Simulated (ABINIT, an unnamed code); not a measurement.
## Quasiparticle gap of H6PbCNCl3 (Pm) in ABINIT

Aim: the G0W0 gap of H6PbCNCl3 (Pm) on PBEsol, step by step.

Main program and level: ABINIT 10.8.3; PBEsol and many-body steps on it, plane waves.

## 1. The starting structure

The structure is monoclinic, space group Pm (No. 6). The conventional cell has a = 5.753 Å, b = 5.765 Å, c = 5.855 Å, α = 90.00°, β = 90.03°, γ = 90.00°. Nearest to H lie 1 C at 1.09 Å. H has 1 C at 1.09 Å nearest. H has 1 N at 1.04 Å nearest. Nearest to Pb lie 6 Cl at 2.88 to 2.99 Å. C has 3 H at 1.09 Å and 1 N at 1.49 Å nearest. Farther neighbours and most contacts between anions are not listed.

The cell and positions are those that the Materials Project relaxed with its own functionals (PBE, PBE+U or r2SCAN), kept fixed. Spin-orbit coupling is left out unless a step names it.

## 2. Ground state

This step: ABINIT 10.8.3; DFT, PBEsol, plane waves, norm-conserving pseudopotentials.

The ground-state density comes first.

The input, run.abi:

```
acell 3*1.0 Angstrom
rprim 
  5.752832000000 0.000000000000 0.000000000000
  0.000000000000 5.764671000000 0.000000000000
  -0.002604000000 0.000000000000 5.855201000000
ntypat 5
znucl 1 82 6 7 17
natom 12
typat 1 1 1 1 1 1 2 3 4 5 5 5
xred 
  0.879476000000 0.500000000000 0.790423000000
  0.813252000000 0.344072000000 0.047387000000
  0.813252000000 0.655928000000 0.047387000000
  0.229661000000 0.354316000000 0.978538000000
  0.229661000000 0.645684000000 0.978538000000
  0.170957000000 0.500000000000 0.216412000000
  0.473988000000 0.000000000000 0.483874000000
  0.894268000000 0.500000000000 0.976848000000
  0.144932000000 0.500000000000 0.040731000000
  0.427891000000 0.000000000000 0.975558000000
  0.429192000000 0.500000000000 0.520036000000
  0.971826000000 0.000000000000 0.439660000000
pp_dirpath "pseudos"
pseudos "H.upf, Pb.upf, C.upf, N.upf, Cl.upf"
ecut 37
ngkpt 4 4 4
nshiftk 1
shiftk 0 0 0
kptopt 1
chksymbreak 0
nband 39
occopt 1
tolvrs 1e-08
nstep 60
prtwf 0
optforces 0
optstress 0
indata_prefix "in"
outdata_prefix "out"
tmpdata_prefix "tmp"
```

Launch:

```bash
> OMP_NUM_THREADS=1 mpirun -n 4 abinit run.abi > log
```

Numbers of over 12 decimals in the logs are rounded to 6 here.

The log of the run:

```text
.Version 10.8.3 of ABINIT. v10.8.2 released Aug 2026.

 Symmetries : space group Pm (#  6); Bravais mP (primitive monocl.)
================================================================================
 Values of the parameters that define the memory need of the present run
     intxc =       0    ionmov =       0      iscf =       7    lmnmax =       6
     lnmax =       6     mgfft =      64  mpssoang =       3    mqgrid =    3030
     natom =      12  nloc_mem =       1    nspden =       1   nspinor =       1
    nsppol =       1      nsym =       2    n1xccc =    2501    ntypat =       5
    occopt =       1   xclevel =       2
-    mband =          39        mffmem =           1         mkmem =           8
       mpw =       14106          nfft =      230400          nkpt =          30
================================================================================
  Rough estimation (10% accuracy) of disk space for files :
================================================================================

--------------------------------------------------------------------------------
------------- Echo of variables that govern the present computation ------------
--------------------------------------------------------------------------------
 -outvars: echo values of preprocessed input variables --------
            acell      1.8897261259E+00  1.8897261259E+00  1.8897261259E+00 Bohr

      chksymbreak           0
             ecut      3.70000000E+01 Hartree
-          fftalg         312

              ixc     -116133
              kpt      0.00000000E+00  0.00000000E+00  0.00000000E+00
                       2.50000000E-01  0.00000000E+00  0.00000000E+00
                       5.00000000E-01  0.00000000E+00  0.00000000E+00
                       0.00000000E+00  2.50000000E-01  0.00000000E+00
                       2.50000000E-01  2.50000000E-01  0.00000000E+00
                       5.00000000E-01  2.50000000E-01  0.00000000E+00
                       0.00000000E+00  5.00000000E-01  0.00000000E+00
                       2.50000000E-01  5.00000000E-01  0.00000000E+00
                       5.00000000E-01  5.00000000E-01  0.00000000E+00
   [... 19 further rows ...]
                       2.50000000E-01  5.00000000E-01  5.00000000E-01
                       5.00000000E-01  5.00000000E-01  5.00000000E-01
         kptrlatt        4    0    0      0    4    0      0    0    4
          kptrlen      4.34851077E+01
P           mkmem           8
            natom          12
            nband          39
            ngfft          60      60      64
             nkpt          30
            nstep          60
             nsym           2
           ntypat           5
              occ      2.000000  2.000000  2.000000  2.000000  2.000000  2.000000
                       2.000000  2.000000  2.000000  2.000000  2.000000  2.000000
                       2.000000  2.000000  2.000000  2.000000  2.000000  2.000000
                       2.000000  2.000000  2.000000  2.000000  2.000000  2.000000
                       2.000000  2.000000  2.000000  2.000000  2.000000  0.000000
                       0.000000  0.000000  0.000000  0.000000  0.000000  0.000000
[...]
optforces           0
        optstress           0
            prtwf           0
            rprim      5.7528320000E+00  0.0000000000E+00  0.0000000000E+00
[...]
spgroup           6

           tolvrs      1.00000000E-08

             xred      8.7947600000E-01  5.0000000000E-01  7.9042300000E-01
[...]
znucl        1.00000   82.00000    6.00000    7.00000   17.00000

================================================================================

 chkinp: Checking input parameters for consistency.

================================================================================
== DATASET  1 ==================================================================
-   mpi_nproc: 4, omp_nthreads: 1 (-1 if OMP is not activated)

--- !DatasetInfo
iteration_state: {dtset: 1, }
dimensions: {natom: 12, nkpt: 30, mband: 39, nsppol: 1, nspinor: 1, nspden: 1, mpw: 14106, }
cutoff_energies: {ecut:  37.0, pawecutdg:  -1.0, }
electrons: {nelect:   5.80000000E+01, charge:   0.00000000E+00, occopt:   1.00000000E+00, tsmear:   1.00000000E-02, }

 Real(R)+Recip(G) space primitive vectors, cartesian coordinates (Bohr,Bohr^-1):
 R(1)= 10.8712769  0.0000000  0.0000000  G(1)=  0.0919855  0.0000000  0.0000409
 R(2)=  0.0000000 10.8936494  0.0000000  G(2)=  0.0000000  0.0917966  0.0000000
 R(3)= -0.0049208  0.0000000 11.0647263  G(3)=  0.0000000  0.0000000  0.0903773
 Unit cell volume ucvol=  1.3103721E+03 bohr^3
 Angles (23,13,12)=  9.00000000E+01  9.00254813E+01  9.00000000E+01 degrees

 getcut: wavevector=  0.0000  0.0000  0.0000  ngfft=  60  60  64
         ecut(hartree)=     37.000   => boxcut(ratio)=   2.01146

--- Pseudopotential description ------------------------------------------------
- H Generated using ONCVPSP code by D. R. Hamann
-  1.00000   1.00000  180301                  znucl, zion, pspdat
12 -116133 1 -1 1180                          pspcod,pspxc,lmax,lloc,mmax
     nproj     2     1     0
  pspatm : epsatm=    0.35585368
         --- l  ekb(1:nproj) -->
[...]
1   -0.494138
[...]
pspatm: atomic psp has been read  and splines computed

   3.81994213E+03                                ecore*ucvol(ha*bohr**3)
--------------------------------------------------------------------------------

_setup2: Arith. and geom. avg. npw (full set) are   14085.578   14085.569

================================================================================

--- !BeginCycle
iteration_state: {dtset: 1, }
solver: {iscf: 7, nstep: 60, nline: 4, wfoptalg: 0, }
tolerances: {tolvrs: 1.00E-08, }

     iter   Etot(hartree)      deltaE(h)  residm     vres2
 ETOT  1  -278.22386680516    -2.782E+02 1.634E-01 1.185E+03
 ETOT  2  -278.68591519014    -4.620E-01 7.453E-03 1.364E+02
 ETOT  3  -278.71771292105    -3.180E-02 1.256E-02 4.403E+01
 ETOT  4  -278.71984699982    -2.134E-03 2.653E-03 9.635E+00
 ETOT  5  -278.72018980805    -3.428E-04 2.212E-03 2.972E+00
 ETOT  6  -278.72033032194    -1.405E-04 1.147E-03 5.166E-01
 ETOT  7  -278.72034502915    -1.471E-05 3.190E-03 2.411E-02
 ETOT  8  -278.72034687361    -1.844E-06 7.746E-04 2.515E-03
 ETOT  9  -278.72034698316    -1.096E-07 1.424E-03 1.776E-04
 ETOT 10  -278.72034699058    -7.417E-09 4.513E-04 1.635E-05
 ETOT 11  -278.72034699089    -3.097E-10 5.726E-04 4.588E-06
 ETOT 12  -278.72034699102    -1.289E-10 7.037E-04 9.723E-07
 ETOT 13  -278.72034699104    -2.490E-11 7.130E-04 2.401E-07
 ETOT 14  -278.72034699103     1.052E-11 5.944E-04 2.764E-08
 ETOT 15  -278.72034699107    -3.320E-11 5.020E-04 4.457E-09

 At SCF step   15       vres2   =  4.46E-09 < tolvrs=  1.00E-08 =>converged.

--- !ResultsGS
iteration_state: {dtset: 1, }
comment   : Summary of ground state results
lattice_vectors:
- [ 10.8712769,   0.0000000,   0.0000000, ]
- [  0.0000000,  10.8936494,   0.0000000, ]
- [ -0.0049208,   0.0000000,  11.0647263, ]
lattice_lengths: [  10.87128,   10.89365,   11.06473, ]
lattice_angles: [ 90.000,  90.025,  90.000, ] # degrees, (23, 13, 12)
lattice_volume:   1.3103721E+03
convergence: {deltae: -3.320E-11, res2:  4.457E-09, residm:  5.020E-04, diffor:  0.000E+00, }
etotal    :  -2.78720347E+02
entropy   :   0.00000000E+00
fermie    :   2.30585142E-02
cartesian_stress_tensor: null
pressure_GPa: null
xred      :
- [  8.7948E-01,   5.0000E-01,   7.9042E-01,  H]
- [  8.1325E-01,   3.4407E-01,   4.7387E-02,  H]
- [  8.1325E-01,   6.5593E-01,   4.7387E-02,  H]
- [  2.2966E-01,   3.5432E-01,   9.7854E-01,  H]
- [  2.2966E-01,   6.4568E-01,   9.7854E-01,  H]
- [  1.7096E-01,   5.0000E-01,   2.1641E-01,  H]
- [  4.7399E-01,   0.0000E+00,   4.8387E-01, Pb]
- [  8.9427E-01,   5.0000E-01,   9.7685E-01,  C]
- [  1.4493E-01,   5.0000E-01,   4.0731E-02,  N]
- [  4.2789E-01,   0.0000E+00,   9.7556E-01, Cl]
- [  4.2919E-01,   5.0000E-01,   5.2004E-01, Cl]
- [  9.7183E-01,   0.0000E+00,   4.3966E-01, Cl]
cartesian_forces: null
force_length_stats: {min: null, max: null, mean: null, }

 Integrated electronic density in atomic spheres:
 ------------------------------------------------
 Atom  Sphere_radius  Integrated_density
[...]
================================================================================

 ----iterations are completed or convergence reached----

 Mean square residual over all n,k,spin=   11.014E-07; max=  50.198E-05
 reduced coordinates (array xred) for   12 atoms
[...]
0.894268000000      0.500000000000      0.976848000000
       0.144932000000      0.500000000000      0.040731000000
       0.427891000000      0.000000000000      0.975558000000
       0.429192000000      0.500000000000      0.520036000000
       0.971826000000      0.000000000000      0.439660000000
 rms dE/dt=  0.0000E+00; max dE/dt=  0.0000E+00; dE/dt below (all hartree)
    1       0.000000000000      0.000000000000      0.000000000000
    2       0.000000000000      0.000000000000      0.000000000000
    3       0.000000000000      0.000000000000      0.000000000000
    4       0.000000000000      0.000000000000      0.000000000000
    5       0.000000000000      0.000000000000      0.000000000000
    6       0.000000000000      0.000000000000      0.000000000000
    7       0.000000000000      0.000000000000      0.000000000000
    8       0.000000000000      0.000000000000      0.000000000000
    9       0.000000000000      0.000000000000      0.000000000000
   10       0.000000000000      0.000000000000      0.000000000000
[...]
cartesian coordinates (angstrom) at end:
[...]
8      5.142030     2.882335     5.719641
    9      0.833663     2.882335     0.238488
   10      2.459045     0.000000     5.712088
   11      2.467715     2.882335     3.044915
   12      5.589607     0.000000     2.574298
 length scales=  1.889726125908  1.889726125908  1.889726125908 bohr
              =  1.000000000000  1.000000000000  1.000000000000 angstroms
 prteigrs : about to open file out_EIG
 Fermi (or HOMO) energy (hartree) =   0.02306   Average Vxc (hartree)=  -0.29285
 Eigenvalues (hartree) for nkpt=  30  k points:
 kpt#   1, nband= 39, wtk=  0.01563, kpt=  0.0000  0.0000  0.0000 (reduced coord)
  -5.08766   -2.94317   -2.94286   -2.94218   -0.67869   -0.57280   -0.57152   -0.56838
  -0.56756   -0.56724   -0.49554   -0.47703   -0.46360   -0.42362   -0.29521   -0.28891
  -0.22029   -0.20982   -0.13893   -0.13859   -0.10951   -0.10925   -0.10202   -0.05003
  -0.04538   -0.04397   -0.03885   -0.02663   -0.02565    0.18745    0.22214    0.22828
   0.24399    0.24991    0.26297    0.26694    0.30413    0.30890    0.32338
 prteigrs : prtvol=0 or 1, do not print more k-points.

--- !EnergyTerms
iteration_state     : {dtset: 1, }
comment             : Components of total free energy in Hartree
kinetic             :  9.02173690996790E+01
hartree             :  1.02596176983359E+02
xc                  : -5.41799090247884E+01
Ewald energy        : -1.26206940000036E+02
psp_core            :  2.91515838356355E+00
local_psp           : -3.12454514599004E+02
non_local_psp       :  1.83923121661612E+01
total_energy        : -2.78720346991066E+02
total_energy_eV     : -7.58436701658776E+03
band_energy         : -4.21652597333271E+01

== END DATASET(S) ==============================================================
================================================================================

 -outvars: echo values of variables after computation  --------
           etotal     -2.7872034699E+02
            nband          39
             nkpt          30
          spgroup           6
 [... the other variables as echoed above ...]

 Calculation completed.
```

Elapsed: 4.9 min, on 4 MPI ranks of Arm Neoverse V1, shared host; peak memory 0.75 GiB; 20 min of CPU time.

Numbers from this step:

```
total energy               : -7584.3670 eV
gap                        : 2.463 eV
k of the valence top       : 0.5, 0.5, 0.5
k of the conduction bottom : 0.5, 0.5, 0.5
least direct gap           : 2.463 eV
```

The gap is direct, at (0.500, 0.500, 0.500).

[end of part 1 of 3]

[Paths, hosts, dates, memory and timing lines, banners, echoed tables and standing remarks are left out of the program output.]

[Logs are printed without paths, hosts, clocks, repeated set-up lines and the standing remarks that a program may print on its own settings, such as how far it seeks lower states.]

[Runs of the session that timed out or met a known fault of the program may be left out.]

[Hosts, paths, dates, database ids (printed as entryN), source tags and the programs' standing remarks are cut or masked in the printed files.]

[G0W0 gaps are taken among the corrected bands and points alone; a level outside them can change the order at an edge.]

[Where the unnamed code stands beside ABINIT at settings called matched, ABINIT's density can come from a denser mesh and the files from another edition; pairs whose starting gaps differed by over 0.03 eV were left out, so agreement reads better than it is.]
